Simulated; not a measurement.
# SiC (P6_3mc): Cu_i (void), q = +2, part 2 of 2

One charge state (+2) of a interstitial in SiC (P6_3mc), run in a cell of 108 host atoms with 1 Cu put in.

Plane-wave PAW DFT, r2SCAN; relaxation and single points of a defect supercell at fixed charge in a uniform background.

So far: The starting structure; Geometry, r2SCAN.

### Step 2. Geometry, r2SCAN (continued)

Level of this step: plane-wave PAW DFT, r2SCAN; relaxation of all atoms of a defect supercell at fixed charge in a uniform background; PAW set soft_1.

Relaxation path:

```
step  energy less that of the first step (eV)  largest force component (eV/Å)
   1                                   0.0000                          6.1470
   2                                  -3.9818                          2.2626
   3                                  -5.1767                          0.2257
   4                                  -5.1906                          0.0764
   5                                  -5.1914                          0.0533
   6                                  -5.1923                          0.0269
   7                                  -5.1845                          0.1093
   8                                  -5.1926                          0.0041
```

Relaxation step 7 was tried and not accepted.

The atoms that moved most (Å, from the sites as typed, ahead of the random displacement, the mean shift of all atoms taken out):

```
 atom      dx      dy      dz  length
Cu109  -0.015   0.008  -0.334   0.334
 Si14  -0.013   0.108  -0.073   0.131
 Si74  -0.100  -0.044  -0.073   0.131
 Si17  -0.076   0.046   0.080   0.119
  Si2   0.070  -0.044  -0.072   0.110
 Si53   0.054   0.045   0.079   0.106
  Si5  -0.011  -0.072   0.076   0.105
  C20  -0.068   0.040  -0.022   0.082
```

The largest force component ends at 0.0041 eV/Å, within the tolerance of 0.02 eV/Å. The energy fell by 5.19 eV, counted from the randomly displaced start.

Neighbours of Cu109 at the end:

```csv
atom,distance (Å)
C20,1.945
C56,1.951
C8,1.953
Si2,2.289
Si74,2.289
Si14,2.290
Si17,2.295
Si5,2.300
Si53,2.300
```

### Step 3. Levels and charges at this geometry

The relaxed structure is kept and the sampling changed to a 2×2×2 shifted mesh. This run also reports how far each state near the gap is spread, and the spin density at the nuclei.

The sampling is now a 2×2×2 shifted mesh.

Input file qp2_M1.point/input.yaml:

```yaml
crystal:
  checkpoint: "../qp2_M1.relax.run"
  host: checkpoint
total_charge: 2
basis:
  ecutwfc: 500
  xc_grid: 2
hamiltonian:
  xc: r2scan
  pseudopotentials: { kind: paw, paw: { folder: soft_1 } }
kpoints:
  mp_grid: { grid: [2, 2, 2], shift: [0.5, 0.5, 0.5] }
magnetization:
  spin_polarized: true
  initial_magnetization: 1
  spin_locking: { lock_magnetization: hard }
scf:
  occupations: { method: fermi_dirac, width: 0.01 }
  max_iter: 60
output:
  forces: true
  eigenvalues: true
  charged_corrections:
    epsilon: [7.09, 7.09, 7.35]
    static_epsilon: [10.43, 10.43, 10.95]
    defect_position: [0.111111, 0.222222, 0.437048]
  eigenstates: { localisation: true }
  populations: true
  efg: {}
checkpoint:
  read: "../qp2_M1.relax.run"
  write: "../qp2_M1.point.run"
  compress: false
  write_wavefunctions: false
  write_every: 100000
```

Launch:

```console
$ dft run input.yaml --threads 4 --pin off --max-ram 15073MiB --backend cpu --events-out ev --progress --plain --runs-dir out
```

Numbers of over 12 decimals in the logs are rounded to 6 here.

Output:

```text
[...]
crystal.checkpoint: the structure is that of <dir>, a `relax` run, at its step 8: its result, under r2scan at a charge of 2 e; 109 atoms read, 0 with a starting moment; crystal.structure_sha256 for this input is
[...]
Crystal: 109 atoms, lattice volume = 1116.095 Å³
Basis set: ecut = 500 eV, 28399 PW (Γ), exchange–correlation on 144×144×240 points (8 copies of the dense FFT grid, shifted against one another)
Bands: 334, of which v1, the nominal top of the filled ones, is band 225 counted from 1 (224 counted from 0)
Symmetry: 1 space group operations
[...]
k-points: 4 of 8 (time reversal used)
[...]
Stability of the state it starts from, as read at its close in the collinear treatment: not read, because the mixer in use, unlike msr1, does not test its closes by its own steps (another_mixer); its run was given moments
Starting moments: Σ|m| = 1 μB on 109 of 109 sites; this step starts from the density that it was given
[...]
SCF iter   1: F=—  HF=-54778.442059 eV  |F-HF|=—  |Δ(HF+E_count)|=         —  Δρ=1.74e-3 (↑1.54e-3 ↓1.74e-3)  dr2=8.78e-2  dr2_τ=1.24e-3  dr2_m=6.96e-3  M=1.000 μB ∫|m|=1.152 μB  β_m=1.20  ethr=2.02e-5  ⟨swp⟩=9.9  Hψ=19560  notcnv=0  defer=4
[...]
spin=Collinear: Kerker preconditioning applied to the charge; magnetization (m = ρ↑ − ρ↓) channel mixes plain (no charge-response kernel on spin).
SCF iter   2: F=—  HF=-54778.453214 eV  |F-HF|=—  |Δ(HF+E_count)|=   1.12e-2  Δρ=1.07e-3 (↑1.06e-3 ↓1.07e-3)  dr2=5.21e-2  dr2_τ=1.00e-4  dr2_m=2.96e-4  M=1.000 μB ∫|m|=1.161 μB  β_m=1.20  ethr=1.96e-5  ⟨swp⟩=5.0  Hψ=5229  notcnv=0  defer=2  κ⁻¹=1.0e0(r=1)
[...]
SCF iter  18: F=-54778.453342 eV  HF=-54778.453342 eV  |F-HF|=7.79e-9  |Δ(HF+E_count)|=   1.55e-8  Δρ=8.07e-7 (↑7.82e-7 ↓8.07e-7)  dr2=2.86e-8  dr2_τ=6.15e-11  dr2_m=3.01e-10  M=1.000 μB ∫|m|=1.152 μB  ethr=1.81e-11  ⟨swp⟩=3.0  Hψ=6299  notcnv=0
SCF 1 converged in 18 iterations: F = -54778.453342 eV  dr2 = 2.86e-8
[...]
this state was not tested for a lower state beside it, because the mixer in use, unlike msr1, does not test its closes by its own steps (another_mixer; see scf.mixing.algorithm and scf.lower_state_search)
SCF converged after 18 iterations
Magnetization: 1.0000 μB (225.0000 up, 224.0000 down)
Absolute magnetization: 1.1554 μB (∫|ρ↑−ρ↓|, with the PAW one-centre terms)
[...]
Per-site moments (μB) at R_I (Å): [(0.000637794, 0.775508), (0.000910873, 0.759707), (0.000486341, 0.775639), [... 106 left out ...]
Free energy (F): -54778.453342 eV
[...]
Internal energy: -54778.446457 eV  (E = F + TS)
E sigma→0 (E₀):  -54778.449900 eV
Entropy (-TS):   -0.006885 eV (-0.063 meV/atom)
Fermi energy:    9.499060 (↑ 10.861965, ↓ 9.439007) eV
[...]
--- Forces (eV/Å), atoms counted from 1 ---
  atom   1  Si    -0.05946503     0.04345361    -0.07541509
  atom   2  Si     0.12393912    -0.03316562    -0.03349104
  [... 2 atoms left out ...]
  atom   5  Si     0.00279902    -0.01773041     0.06631280
  [... 2 atoms left out ...]
  atom   8  C      0.01147917     0.11017051     0.00199965
  [... 2 atoms left out ...]
  atom  11  C      0.02484973    -0.02980255    -0.02332312
  [... 5 atoms left out ...]
  atom  17  Si    -0.00020662    -0.02719792    -0.02105631
  [... 2 atoms left out ...]
  atom  20  C     -0.07739501     0.05031914     0.07873861
  [... 2 atoms left out ...]
  atom  23  C     -0.01110235    -0.04148248     0.03381851
  [... 29 atoms left out ...]
  atom  53  Si     0.06165622     0.00584540    -0.00083200
  [... 2 atoms left out ...]
  atom  56  C     -0.07914019    -0.04209691     0.03132040
  [... 26 atoms left out ...]
  atom  83  C      0.02913265     0.00463128     0.05429416
  [... 25 atoms left out ...]
  atom 109  Cu     0.02999485    -0.02568958    -0.05677251
  max |Σ_I F_I| component: 3.64e-2 eV/Å
--- PAW observables at the nuclei: V_zz in 10²¹ V/m², potentials from the cell's mean, atoms counted from 1 ---
  [... 8 lines on atoms farther from the defect left out ...]
  atom   5  Si V_zz =    -2.921625   η = 0.6197   by run symmetry: allowed
            electrostatic potential = -1361.349543 V   contact ρ = 12850.616182 e/Å³   contact ρ_s (e/Å³): all electrons -0.028223, valence -0.026787
  [... 4 lines on atoms farther from the defect left out ...]
  atom   8  C  V_zz =    +0.476245   η = 0.6965   by run symmetry: allowed
[...]
atom  11  C  V_zz =    -0.387922   η = 0.7891   by run symmetry: allowed
[...]
atom  17  Si V_zz =    -3.102438   η = 0.6424   by run symmetry: allowed
[...]
atom  20  C  V_zz =    +0.199079   η = 0.1972   by run symmetry: allowed
[...]
atom  23  C  V_zz =    -0.308115   η = 0.8070   by run symmetry: allowed
[...]
atom  53  Si V_zz =    -2.922408   η = 0.6694   by run symmetry: allowed
[...]
atom  56  C  V_zz =    +0.472313   η = 0.7582   by run symmetry: allowed
[...]
atom  83  C  V_zz =    -0.310730   η = 0.7158   by run symmetry: allowed
[...]
atom 109  Cu V_zz =    +9.222441   η = 0.1024   by run symmetry: allowed
[...]
F Makov-Payne    = n/a  (the rows are of the electrons' constant alone; dft place-levels tells what screens the charge)
[...]
--- Band table (eV; the first three rows and the last of 8) ---
[...]
[... further k-points left out ...]
--- Löwdin populations: 109 sites ---
  site symbol       q [e]    m [muB]
     0     Si      2.9183    -0.0031
     1     Si      2.9929    -0.0017
  [... 2 atoms left out ...]
     4     Si      3.0324    -0.0022
  [... 2 atoms left out ...]
     7      C      4.9815     0.0406
  [... 2 atoms left out ...]
    10      C      4.9479     0.0115
  [... 5 atoms left out ...]
    16     Si      3.0350    -0.0019
  [... 2 atoms left out ...]
    19      C      4.9821     0.0381
  [... 2 atoms left out ...]
    22      C      4.9475     0.0142
  [... 29 atoms left out ...]
    52     Si      3.0326    -0.0022
  [... 2 atoms left out ...]
    55      C      4.9805     0.0413
  [... 26 atoms left out ...]
    82      C      4.9463     0.0150
  [... 25 atoms left out ...]
   108     Cu     18.0112     0.0361
  spilling = 0.009937 (of n_electrons = 449.000000)
```

Run time: 12 min. Hardware: 4 threads of Arm Neoverse V1, shared host; peak memory 9.2 GiB; 47 min of CPU time.

Under r2SCAN at a 2×2×2 shifted mesh the largest force component on this structure is 0.15 eV/Å, so it isn't at rest in these settings.

States next to the filling edge at the first k-point, on the run's own zero (eigenstates.tsv). The participation number counts the atoms that a state is spread over, of 109; bands count from 0.

```
spin  band  energy (eV)  occupation  participation  largest share on  share
down   219        8.970        1.00           46.9             Cu109   0.08
down   220        9.080        1.00           58.2             Cu109   0.06
down   221        9.177        1.00           74.6             Cu109   0.04
down   222        9.210        1.00           61.0             Cu109   0.05
down   223        9.276        1.00           70.1             Cu109   0.05
down   224        9.418        0.89           76.5             Cu109   0.03
down   225       12.298        0.00           72.0             Cu109   0.06
down   226       12.429        0.00          100.7              Si88   0.02
down   227       12.685        0.00           93.8              Si52   0.02
down   228       12.729        0.00           95.9              Si40   0.02
down   229       12.956        0.00           99.4             Cu109   0.02
  up   219        8.940        1.00           47.5             Cu109   0.07
  up   220        9.055        1.00           58.8             Cu109   0.06
  up   221        9.148        1.00           76.8             Cu109   0.03
  up   222        9.180        1.00           62.0             Cu109   0.05
  up   223        9.255        1.00           72.3             Cu109   0.04
  up   224        9.394        1.00           77.3             Cu109   0.03
  up   225       12.291        0.00           72.1             Cu109   0.06
  up   226       12.421        0.00          100.6              Si88   0.02
  up   227       12.675        0.00           93.8             Cu109   0.02
  up   228       12.720        0.00           96.1              Si40   0.02
  up   229       12.949        0.00           99.4             Cu109   0.02
```

Löwdin populations of the atoms near the centre, and their excess over far atoms of the same element, which can also hold differences between inequivalent host sites (the log counts sites from 0):

```csv
atom,distance from the centre (Å),electrons,excess
Cu109,0.34,18.011,-
C56,2.07,4.981,0.018
C8,2.08,4.981,0.018
C20,2.10,4.982,0.019
Si53,2.11,3.033,0.105
Si5,2.11,3.032,0.105
Si17,2.13,3.035,0.108
C11,2.39,4.948,-0.015
```

The largest moments in the atoms' spheres: Cu109 0.04, C56 0.02, C8 0.02, C20 0.02, C104 0.02, C103 0.02 μB.

Isotropic hyperfine couplings from the contact spin densities (Fermi contact term with core polarisation, no dipolar part), the largest:

```csv
atom,isotope,distance from the centre (Å),contact spin density (e/Å³),A (MHz)
Cu109,63Cu,0.34,-0.124,-21.7
Si14,29Si,2.50,-0.0545,7.2
Si74,29Si,2.50,-0.0543,7.1
Si97,29Si,6.74,-0.0481,6.3
Si49,29Si,6.74,-0.0480,6.3
Si85,29Si,8.02,-0.0477,6.3
Si50,29Si,3.91,-0.0474,6.2
Si1,29Si,5.99,-0.0471,6.2
Si98,29Si,3.92,-0.0470,6.2
Si73,29Si,6.73,-0.0465,6.1
```

From the caveats of place-levels on the r2SCAN run of this state at a 2×2×2 shifted mesh, each cut to its opening words:

- charge +2 (1 μB): it parts from the run at its places by a charge that spreads by about 2.9 Å along one vector (1.4 Å or more is wide), by its potential at epsilon [7.09, 7.09, [...]
- charge +2 (1 μB): a band-filling correction moves a carrier to the host's band edge, which changes its energy by -0.432 eV
- charge +2 (1 μB): its alignment with the host at atomic sites is doubtful: the mean over the far sites moves by +0.1143 eV from their farther parts to their nearer, more than [...]
- charge +2 (1 μB): its sublattices stand up to 0.0271 Å off the host's, which by the two runs' forces adds about +0.01 eV to its energy against the host's, and moves the band [...]
- charge +2 (1 μB): its moments are held at its close (magnetization.spin_locking), by a field of 0.060 eV a Bohr magneton, and its energy and levels are of the state that this [...]
- charge +2 (1 μB): flagged: stability check not made

### Step 4. Results

```
charge                                                                 : +2
total moment                                                           : 1.00 μB, locked in the input
energy gained in the first finished relaxation of this state as set up : 5.19 eV, from the start as set up
largest displacement from the places given at the start                : 0.33 Å
neighbours of Cu109                                                    : C 1.95, C 1.95, C 1.95, Si 2.29, Si 2.29, Si 2.29, Si 2.30, Si 2.30, Si 2.30 Å
states at the filling edge                                             : filled in part
largest moment in an atom's sphere                                     : 0.04 μB on Cu109
```

In words: At charge +2 the cell relaxes by 5.19 eV from its start (a figure that depends in part on that start) in its first finished relaxation; after the last one (r2SCAN) atoms stand up to 0.33 Å from the places given at the start. place-levels (r2SCAN) holds charge +2 at 1 μB, and puts (+2/+1) at 0.00 eV (with band filling) above the valence top, with a gap of 2.37 eV. The energy fell by 5.193 eV from the randomly displaced start; against the sites as typed, Cu109 ends farthest off, by 0.33 Å, once the mean shift is taken out. Against a neutral run at the same places, place-levels reads the difference in charge as wide (2.95 Å where it is widest against the cell, wide from 1.39 Å); the carrier so read can be that of either run. Under r2SCAN at a 2×2×2 shifted mesh, some levels at the filling edge are filled in part, under a smearing of 0.01 eV. Under r2SCAN at a 2×2×2 shifted mesh, the place-levels run that reads this state adds a band-filling term of -0.43 eV, which it does where it finds carriers beyond a band edge of the host. Under r2SCAN the spin or a carrier reads as spread out; as far as it is, those hyperfine couplings shrink as the cell grows and aren't those of a centre alone. Keep in mind: r2SCAN makes the gap too small and tends to spread out bound carriers; force components of up to 0.15 eV/Å remain in a run at the final settings.

[Logs are printed without paths, hosts, clocks, repeated set-up lines and the standing remarks that a program may print on its own settings, such as how far it seeks lower states.]

[Hosts, paths, dates, database ids (printed as entryN), source tags and the programs' standing remarks are cut or masked in the printed files.]

[A defect's name tells the site on which it was built; relaxed atoms can leave that site.]

[For some hosts the program warned that the k-mesh of the response run may be too coarse for force constants and the static dielectric constant; such warnings are not shown here.]
